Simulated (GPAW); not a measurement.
**MnS2 monolayer: a ladder in the k mesh**

Two starts of MnS2 monolayer are run at each rung of the k mesh. Which rung is enough?

Program: GPAW 26.7.0. Level of theory: PBE; plane waves with GPAW's PAW setups, scalar-relativistic. Results are calculated unless marked as measured.

## (1) The starting structure

The cell holds 3 atoms: 1 Mn and 2 S. Cell: a = 3.362 Å, b = 3.362 Å, c = 17.614 Å, α = 90.0°, β = 90.0°, γ = 120.0°. It derives from MnS2. one layer cut from the bulk crystal, unrelaxed, 15 A of vacuum. Vacuum lies along c.

Structure file:

```cif
data_structure
_symmetry_space_group_name_H-M 'P 1'
_symmetry_Int_Tables_number 1
_cell_length_a 3.3622
_cell_length_b 3.3622
_cell_length_c 17.6141
_cell_angle_alpha 90.000
_cell_angle_beta 90.000
_cell_angle_gamma 120.000
_cell_volume 172.44
loop_
_atom_site_label
_atom_site_type_symbol
_atom_site_fract_x
_atom_site_fract_y
_atom_site_fract_z
_atom_site_occupancy
Mn1 Mn 0.00000 0.00000 0.50000 1
S2 S 0.33333 0.66667 0.57420 1
S3 S 0.66667 0.33333 0.42579 1
```

## (2) Rung 1 (mesh 2×2×1), start ferro +

The ladder starts at a coarse mesh; cost grows with the number of points.

Contents of order1.py:

```python
import json
import numpy as np
from ase import Atoms
from ase.parallel import paropen, parprint
from gpaw import GPAW

atoms = Atoms(['Mn', 'S', 'S'],
    cell=[[3.362158, 0.0, 0.0],
         [-1.681079, 2.911714, 0.0],
         [0.0, 0.0, 17.614128]],
    scaled_positions=[[0.0, 0.0, 0.5],
         [0.333333, 0.666667, 0.574205],
         [0.666667, 0.333333, 0.425795]],
    pbc=True,
    magmoms=[4.5, 0.0, 0.0])
atoms.calc = GPAW(mode={'name': 'pw', 'ecut': 550},
    xc='PBE',
    kpts={'size': (2, 2, 1), 'gamma': True},
    occupations={'name': 'fermi-dirac', 'width': 0.3},
    convergence={'density': 1e-05, 'energy': 1e-05},
    maxiter=200,
    symmetry={'tolerance': 1e-4},
    txt='order1.txt')
e = atoms.get_potential_energy(force_consistent=True)
res = {'free_energy': e, 'energy_sigma0': atoms.get_potential_energy(), 'fermi_energy': atoms.calc.get_fermi_level()}
res['moments'] = atoms.get_magnetic_moments().tolist()
res['total'] = atoms.get_magnetic_moment()
parprint('site moments (muB):', np.round(res['moments'], 3))
parprint(f"total moment: {res['total']:.3f} muB")
parprint(f'free energy: {e:.6f} eV')
atoms.calc.write('order1.gpw')
with paropen('results.json', 'w') as f:
    json.dump(res, f)
```

Command:

```sh
$ OMP_NUM_THREADS=1 python3 order1.py > order1.log
```

Numbers of over 12 decimals in the logs are rounded to 6 here.

Log:

```text
site moments (muB): [ 2.655 -0.117 -0.117]
total moment: 2.473 muB
free energy: -19.431057 eV

--- order1.txt ---
Input parameters:
  mode=PW(ecut=550),
  convergence={'density': 1e-05, 'energy': 1e-05},
  kpts=MonkhorstPack(size=(2, 2, 1), gamma=True),
  maxiter=200,
  occupations=Occupations(name='fermi-dirac', width=0.3),
  symmetry=Symmetry(tolerance=0.0001),
  xc=XC(name='PBE')

Diagonalizing LCAO Hamiltonian
Converting LCAO to pw mode

         S

       Mn
            S

Atoms  # Å, Bohr magnetons
|   | symbol |         x |        y |         z |    initial magnetic moments |
|---|--------|-----------|----------|-----------|-----------------------------|
| 0 |     Mn |  0.000000 | 0.000000 |  8.807064 | ( 0.0000,  0.0000,  4.5000) |
| 1 |      S | -0.000002 | 1.941144 | 10.114120 | ( 0.0000,  0.0000,  0.0000) |
| 2 |      S |  1.681081 | 0.970570 |  7.500008 | ( 0.0000,  0.0000,  0.0000) |

Unit cell  # Å
| periodic |         x |        y |         z |   lengths |     angles |
|----------|-----------|----------|-----------|-----------|------------|
|      yes |  3.362158 | 0.000000 |  0.000000 |  3.362158 |  90.000000 |
|      yes | -1.681079 | 2.911714 |  0.000000 |  3.362158 |  90.000000 |
|      yes |  0.000000 | 0.000000 | 17.614128 | 17.614128 | 120.000002 |

Number of symmetries: 12

BZ-sampling:
  Number of BZ points: 4
  Number of IBZ points: 2

  Monkhorst-Pack size: [2, 2, 1]
  Monkhorst-Pack shift: [0.25, 0.25, 0.0]

Plane wave coefficients: 5047
Cutoff: 550.0 eV

Spin-components: 2 (collinear spins)
Bands:           21
Projectors:      16
Spin-degeneracy: 1
Datatype:        complex128

Parallelization:
  kpt:    1
  domain: 1
  band:   1

Density:
  Valence electrons: 27.0
  Components: 2
  Grid points: [20 20 96]
  Charge: 0.0  # |e|

Potential:
  Grid points: [20 20 96]

[... setups left out ...]
Reference energy: -53229.327868  # eV

eigensolver:
  PPCG
  Converge bands: occupied
  niter=2

density mixing:
  MSR1-Mixer
  Pratt-step length: 0.05
  Maximum mixing coefficient: 0.75
  Old densities: 10
  SVD Regularization: 0.005
  Good broyden scale: 1.0
  Trust region scale: 1.0
  Backstep threshold: 4.0
  History deletion threshold: 6.0
  Fourier metric: weight=20.0, sigma=0.015

occupation numbers:
  Fermi-Dirac:
    width: 0.3000  # eV

poisson solver:
  ecut: 4400.0  # eV

xc functional:
  name: PBE with 2 nearest neighbor stencil

convergence criteria:
- Maximum integral of absolute [dens]ity change: 1e-05 electrons / valence electron
- Maximum [total energy] change in last 3 cyles: 1e-05 eV / valence electron
- Maximum integral of absolute [eigenst]ate change: 4e-08 eV^2 / valence electron
maximum number of iterations: 200

SCF iterations
|iter     |      energy | eigst |  dens |  magmom |
|---------|-------------|-------|-------|---------|
|iter:   1|       0s |  -18.768890 | +0.18 |       |  +4.5032|
|iter:   2|       0s |  -18.833399 | -0.73 | -0.97 |  +4.4194|
|iter:   3|       1s |  -20.154787 | -0.49 | -0.99 |  +3.0417|
|iter:   4|       1s |  -20.319284 | -0.67 | -1.07 |  +3.3509|
|iter:   5|       2s |  -19.235825 | -1.19 | -0.81 |  +2.8786|
|iter:   6|       2s |  -19.171278 | -2.03 | -1.49 |  +2.4190|
|iter:   7|       3s |  -19.165054 | -2.94 | -2.12 |  +2.4695|
|iter:   8|       3s |  -19.166065 | -3.56 | -2.59 |  +2.4615|
|iter:   9|       4s |  -19.165707 | -4.04 | -3.04 |  +2.4672|
|iter:  10|       4s |  -19.165649 | -4.39 | -3.38 |  +2.4699|
|iter:  11|       5s |  -19.165561c| -4.77 | -3.88 |  +2.4722|
|iter:  12|       5s |  -19.165547c| -5.11 | -4.44 |  +2.4726|
|iter:  13|       6s |  -19.165548c| -5.47 | -4.98 |  +2.4726|
|iter:  14|       6s |  -19.165549c| -5.84 | -5.72c|  +2.4726|
|iter:  15|       7s |  -19.165549c| -6.34 | -5.84c|  +2.4726|
|iter:  16|       7s |  -19.165549c| -6.70 | -6.25c|  +2.4726|
|iter:  17|       8s |  -19.165549c| -7.04 | -6.46c|  +2.4726|
|iter:  18|       8s |  -19.165549c| -7.38 | -6.67c|  +2.4726|
|iter:  19|       8s |  -19.165549c| -7.70c| -6.99c|  +2.4726|

Converged in 19 steps
Energy contributions relative to reference atoms: (reference = -53229.327868)

Energy contributions:
  Kinetic:          12.384894
  Coulomb:         -12.997603
  Zero:              0.335710
  External:          0.000000
  Xc:              -18.623043
  Entropy:          -0.531015
  Spinorbit:         0.000000
  ----------------------------
  Free energy:     -19.431057
  Extrapolated:    -19.165549

dipole moment: (-3.807223, -6.594303, 0.000004)  # |e|*Ang

Total magnetic moment: (0.000000, 0.000000, 2.472648)

Local magnetic moments
|        x |        y |         z |
|----------|----------|-----------|
| 0.000000 | 0.000000 |  2.655253 |  # Mn   0
| 0.000000 | 0.000000 | -0.117289 |  # S    1
| 0.000000 | 0.000000 | -0.117289 |  # S    2

Fermi level: -2.170
Eigenvalues  # (at kpt = [0.000, 0.000, 0.000])
| band index |      eig [eV] | occ [0-1] |      eig [eV] | occ [0-1] |
|------------|---------------|-----------|---------------|-----------|
|          0 |       -83.087 |     1.000 |       -80.168 |     1.000 |
|        ... |               |           |               |           |
|          6 |        -7.354 |     1.000 |        -6.896 |     1.000 |
|          7 |        -6.192 |     1.000 |        -5.249 |     1.000 |
|          8 |        -6.191 |     1.000 |        -5.249 |     1.000 |
|          9 |        -4.492 |     1.000 |        -3.472 |     0.987 |
|         10 |        -4.490 |     1.000 |        -2.364 |     0.656 |
|         11 |        -3.507 |     0.989 |        -2.364 |     0.656 |
|         12 |        -3.354 |     0.981 |        -1.877 |     0.274 |
|         13 |        -2.173 |     0.503 |        -1.873 |     0.271 |
|         14 |        -2.173 |     0.503 |        -1.074 |     0.025 |
|         15 |         0.086 |     0.001 |         0.966 |     0.000 |
|         16 |         0.086 |     0.001 |         0.966 |     0.000 |
|         17 |         2.923 |     0.000 |         2.974 |     0.000 |
|         18 |         3.276 |     0.000 |         3.283 |     0.000 |
|         19 |         4.005 |     0.000 |         4.123 |     0.000 |
|         20 |         4.093 |     0.000 |         4.222 |     0.000 |

Gap: 0.171 eV
Transition (v -> c):
  (s=0, k=0, n=14, [0.00, 0.00, 0.00]) -> (s=1, k=1, n=12, [0.50, 0.50, 0.00])
Direct/indirect transitions are different
Direct gap: 0.296 eV
Transition at: (s=0->1, k=0, n=14, [0.00, 0.00, 0.00])
```

The job ended after 13 s (1 MPI rank of Intel Xeon 6975P-C (Granite Rapids), shared host; peak memory 0.23 GiB).

Spin moment in the augmentation sphere by atom:

```
atom  spin moment in the augmentation sphere (μB)
 Mn1                                         2.66
  S2                                        -0.12
  S3                                        -0.12
```

This step gave:

| Property | Result |
| --- | --- |
| magnetization | 2.473 μB |
| final state | ferromagnetic |

After 19 cycles the largest moment stands at 2.66 μB.

## (3) Rung 1 (mesh 2×1×1), start antiferro q=(0,1/2,0) +-

The second start gives the energy difference between the two end states, the quantity that is followed up the ladder. Its q is in fractions of the reciprocal vectors of the first run's cell.

Contents of order2.py:

```python
import json
import numpy as np
from ase import Atoms
from ase.parallel import paropen, parprint
from gpaw import GPAW

atoms = Atoms(['Mn', 'Mn', 'S', 'S', 'S', 'S'],
    cell=[[3.362158, 0.0, 0.0],
         [-3.362158, 5.823428, 0.0],
         [0.0, 0.0, 17.614128]],
    scaled_positions=[[0.0, 0.0, 0.5],
         [0.0, 0.5, 0.5],
         [0.333333, 0.3333335, 0.574205],
         [0.333333, 0.8333335, 0.574205],
         [0.666667, 0.1666665, 0.425795],
         [0.666667, 0.6666665, 0.425795]],
    pbc=True,
    magmoms=[4.5, -4.5, 0.0, 0.0, 0.0, 0.0])
atoms.calc = GPAW(mode={'name': 'pw', 'ecut': 550},
    xc='PBE',
    kpts={'size': (2, 1, 1), 'gamma': True},
    occupations={'name': 'fermi-dirac', 'width': 0.3},
    convergence={'density': 1e-05, 'energy': 1e-05},
    maxiter=200,
    symmetry={'tolerance': 1e-4},
    txt='order2.txt')
e = atoms.get_potential_energy(force_consistent=True)
res = {'free_energy': e, 'energy_sigma0': atoms.get_potential_energy(), 'fermi_energy': atoms.calc.get_fermi_level()}
res['moments'] = atoms.get_magnetic_moments().tolist()
res['total'] = atoms.get_magnetic_moment()
parprint('site moments (muB):', np.round(res['moments'], 3))
parprint(f"total moment: {res['total']:.3f} muB")
parprint(f'free energy: {e:.6f} eV')
atoms.calc.write('order2.gpw')
with paropen('results.json', 'w') as f:
    json.dump(res, f)
```

Command:

```sh
$ OMP_NUM_THREADS=1 python3 order2.py > order2.log
```

Log:

```text
site moments (muB): [ 2.432 -2.432  0.023 -0.023 -0.023  0.023]
total moment: 0.000 muB
free energy: -38.616066 eV

--- order2.txt ---
Input parameters:
  mode=PW(ecut=550),
  convergence={'density': 1e-05, 'energy': 1e-05},
  kpts=MonkhorstPack(size=(2, 1, 1), gamma=True),
  maxiter=200,
  occupations=Occupations(name='fermi-dirac', width=0.3),
  symmetry=Symmetry(tolerance=0.0001),
  xc=XC(name='PBE')

Diagonalizing LCAO Hamiltonian
Converting LCAO to pw mode

          S
            S
         Mn
             S
           Mn
                S

Atoms  # Å, Bohr magnetons
|   | symbol |         x |        y |         z |    initial magnetic moments |
|---|--------|-----------|----------|-----------|-----------------------------|
| 0 |     Mn |  0.000000 | 0.000000 |  8.807064 | ( 0.0000,  0.0000,  4.5000) |
| 1 |     Mn | -1.681079 | 2.911714 |  8.807064 | ( 0.0000,  0.0000, -4.5000) |
| 2 |      S | -0.000002 | 1.941144 | 10.114120 | ( 0.0000,  0.0000,  0.0000) |
| 3 |      S | -1.681081 | 4.852858 | 10.114120 | ( 0.0000,  0.0000,  0.0000) |
| 4 |      S |  1.681081 | 0.970570 |  7.500008 | ( 0.0000,  0.0000,  0.0000) |
| 5 |      S |  0.000002 | 3.882284 |  7.500008 | ( 0.0000,  0.0000,  0.0000) |

Number of symmetries: 2

BZ-sampling:
  Number of BZ points: 2
  Number of IBZ points: 2

  Monkhorst-Pack size: [2, 1, 1]
  Monkhorst-Pack shift: [0.25, 0.0, 0.0]

Plane wave coefficients: 10077
Cutoff: 550.0 eV

Spin-components: 2 (collinear spins)
Bands:           37
Projectors:      32
Spin-degeneracy: 1
Datatype:        complex128

Parallelization:
  kpt:    1
  domain: 1
  band:   1

Density:
[...]
Zero:              0.669207
  External:          0.000000
  Xc:              -36.846499
  Entropy:          -1.197746
  Spinorbit:         0.000000
  ----------------------------
  Free energy:     -38.616066
  Extrapolated:    -38.017193

dipole moment: (-7.610964, -13.182573, 0.000006)  # |e|*Ang

Total magnetic moment: (0.000000, 0.000000, 0.000000)

Local magnetic moments
|        x |        y |         z |
|----------|----------|-----------|
| 0.000000 | 0.000000 |  2.431608 |  # Mn   0
| 0.000000 | 0.000000 | -2.431608 |  # Mn   1
| 0.000000 | 0.000000 |  0.022845 |  # S    2
| 0.000000 | 0.000000 | -0.022845 |  # S    3
| 0.000000 | 0.000000 | -0.022845 |  # S    4
| 0.000000 | 0.000000 |  0.022845 |  # S    5

Fermi level: -2.199
Eigenvalues  # (at kpt = [0.000, 0.000, 0.000])
| band index |      eig [eV] | occ [0-1] |      eig [eV] | occ [0-1] |
|------------|---------------|-----------|---------------|-----------|
|          0 |       -83.026 |     1.000 |       -83.026 |     1.000 |
|        ... |               |           |               |           |
|         19 |        -4.251 |     0.999 |        -4.251 |     0.999 |
|         20 |        -4.173 |     0.999 |        -4.173 |     0.999 |
|         21 |        -4.125 |     0.998 |        -4.125 |     0.998 |
|         22 |        -4.027 |     0.998 |        -4.027 |     0.998 |
[...]
|         32 |         0.658 |     0.000 |         0.658 |     0.000 |
|         33 |         0.825 |     0.000 |         0.825 |     0.000 |
|         34 |         2.950 |     0.000 |         2.950 |     0.000 |
|        ... |               |           |               |           |
|         36 |         3.652 |     0.000 |         3.652 |     0.000 |

Gap: 0.360 eV
Transition (v -> c):
  (s=0, k=0, n=26, [0.00, 0.00, 0.00]) -> (s=0, k=1, n=27, [0.50, 0.00, 0.00])
Direct/indirect transitions are different
Direct gap: 0.418 eV
Transition at: (s=0, k=0, n=26, [0.00, 0.00, 0.00])


[key lines of the parts left out:]
Converged in 25 steps
```

Wall time 49 s (1 MPI rank); peak memory 0.38 GiB.

Spin moment in the augmentation sphere by atom:

```
atom  spin moment in the augmentation sphere (μB)
 Mn1                                         2.43
 Mn2                                        -2.43
  S3                                         0.02
  S4                                        -0.02
  S5                                        -0.02
  S6                                         0.02
```

Numbers from this step:

| Item | Value |
| --- | --- |
| magnetization | 0 μB |
| final state | antiferromagnetic |

This start lies +123.0 meV a seeded atom from the first; its largest moment is 2.43 μB.

## (4) Rung 2 (mesh 4×4×1), start ferro +

order1.py is the script of step 2 with these lines changed:

```diff
@@ -17,3 +17,3 @@
     xc='PBE',
-    kpts={'size': (2, 2, 1), 'gamma': True},
+    kpts={'size': (4, 4, 1), 'gamma': True},
     occupations={'name': 'fermi-dirac', 'width': 0.3},
```

Command:

```sh
$ OMP_NUM_THREADS=1 python3 order1.py > order1.log
```

Log:

```text
site moments (muB): [ 2.653 -0.048 -0.048]
total moment: 2.655 muB
free energy: -19.674440 eV

--- order1.txt ---
Input parameters:
  mode=PW(ecut=550),
  convergence={'density': 1e-05, 'energy': 1e-05},
  kpts=MonkhorstPack(size=(4, 4, 1), gamma=True),
  maxiter=200,
  occupations=Occupations(name='fermi-dirac', width=0.3),
  symmetry=Symmetry(tolerance=0.0001),
  xc=XC(name='PBE')

Diagonalizing LCAO Hamiltonian
[...]
|          7 |        -6.279 |     1.000 |        -5.261 |     1.000 |
|          8 |        -6.278 |     1.000 |        -5.261 |     1.000 |
[...]
|         17 |         2.932 |     0.000 |         2.994 |     0.000 |
|         18 |         3.279 |     0.000 |         3.295 |     0.000 |
|         19 |         4.038 |     0.000 |         4.119 |     0.000 |
|         20 |         4.083 |     0.000 |         4.233 |     0.000 |

No gap
No difference between direct/indirect transitions


[key lines of the parts left out:]
Free energy:     -19.674440
Converged in 18 steps
dipole moment: (-3.826205, -6.627181, 0.000004)  # |e|*Ang
Fermi level: -2.221
```

It took 18 s on 1 MPI rank; peak memory 0.24 GiB.

This step gave:

```yaml
magnetization: 2.655 μB
final_state: ferromagnetic
largest_moment: 2.653 μB
```

The largest moment is that of rung 1, at 1.3 times its CPU time.

## (5) Rung 2 (mesh 4×2×1), start antiferro q=(0,1/2,0) +-

order2.py is the script of step 3 with these lines changed:

```diff
@@ -20,3 +20,3 @@
     xc='PBE',
-    kpts={'size': (2, 1, 1), 'gamma': True},
+    kpts={'size': (4, 2, 1), 'gamma': True},
     occupations={'name': 'fermi-dirac', 'width': 0.3},
```

Command:

```sh
$ OMP_NUM_THREADS=1 python3 order2.py > order2.log
```

Log:

```text
site moments (muB): [ 2.573 -2.573  0.01  -0.01  -0.01   0.01 ]
total moment: 0.000 muB
free energy: -39.279448 eV

--- order2.txt ---
Input parameters:
  mode=PW(ecut=550),
  convergence={'density': 1e-05, 'energy': 1e-05},
  kpts=MonkhorstPack(size=(4, 2, 1), gamma=True),
  maxiter=200,
  occupations=Occupations(name='fermi-dirac', width=0.3),
  symmetry=Symmetry(tolerance=0.0001),
  xc=XC(name='PBE')

[...]
|         20 |        -4.211 |     0.999 |        -4.211 |     0.999 |
[...]
|         30 |        -0.039 |     0.001 |        -0.039 |     0.001 |
|         31 |         0.170 |     0.000 |         0.170 |     0.000 |
|         32 |         0.690 |     0.000 |         0.690 |     0.000 |
|        ... |               |           |               |           |
|         36 |         4.338 |     0.000 |         4.339 |     0.000 |

No gap
No difference between direct/indirect transitions


[key lines of the parts left out:]
Free energy:     -39.279448
Converged in 24 steps
dipole moment: (-7.649389, -13.249127, 0.000006)  # |e|*Ang
Fermi level: -2.252
```

The job ended after 1.9 min (1 MPI rank; peak memory 0.43 GiB).

Read from the output:

```
magnetization  : 0 μB
final state    : antiferromagnetic
largest moment : 2.573 μB
```

This start lies +34.7 meV a seeded atom from the first, a change of -88.3 meV since rung 1; its largest moment is 2.57 μB.

## (6) Rung 3 (mesh 6×6×1), start ferro +

order1.py is the script of step 4 with these lines changed:

```diff
@@ -17,3 +17,3 @@
     xc='PBE',
-    kpts={'size': (4, 4, 1), 'gamma': True},
+    kpts={'size': (6, 6, 1), 'gamma': True},
     occupations={'name': 'fermi-dirac', 'width': 0.3},
```

Command:

```sh
$ OMP_NUM_THREADS=1 python3 order1.py > order1.log
```

Log:

```text
site moments (muB): [ 2.66 -0.05 -0.05]
total moment: 2.657 muB
free energy: -19.720089 eV

--- order1.txt ---
Input parameters:
  mode=PW(ecut=550),
  convergence={'density': 1e-05, 'energy': 1e-05},
  kpts=MonkhorstPack(size=(6, 6, 1), gamma=True),
  maxiter=200,
  occupations=Occupations(name='fermi-dirac', width=0.3),
  symmetry=Symmetry(tolerance=0.0001),
  xc=XC(name='PBE')

Diagonalizing LCAO Hamiltonian
[...]
|          7 |        -6.289 |     1.000 |        -5.273 |     1.000 |
|          8 |        -6.289 |     1.000 |        -5.273 |     1.000 |
[...]
|         17 |         2.927 |     0.000 |         2.993 |     0.000 |
|         18 |         3.274 |     0.000 |         3.295 |     0.000 |
|         19 |         4.026 |     0.000 |         4.121 |     0.000 |
|         20 |         4.084 |     0.000 |         4.219 |     0.000 |

No gap
No difference between direct/indirect transitions


[key lines of the parts left out:]
Free energy:     -19.720089
Converged in 18 steps
dipole moment: (-3.826098, -6.626996, 0.000004)  # |e|*Ang
Fermi level: -2.216
```

Elapsed: 24 s, on 1 MPI rank; peak memory 0.26 GiB.

This step gave:

| Property | Result |
| --- | --- |
| magnetization | 2.657 μB |
| final state | ferromagnetic |
| largest moment | 2.660 μB |

The largest moment moves by +0.01 μB from rung 2, at 1.4 times its CPU time.

(Continued in part 2 of 2.)

[Logs and program files are shortened in this print: banners, set-up blocks, solver, clock and traceback lines can be left out without a mark of their own.]

[Logs are printed without paths, hosts, clocks, repeated set-up lines and the standing remarks that a program may print on its own settings, such as how far it seeks lower states.]

[Hosts, paths, dates, database ids (printed as entryN), source tags and the programs' standing remarks are cut or masked in the printed files.]

[Where a cell is said to come from a database of computed structures, the database is the Materials Project.]
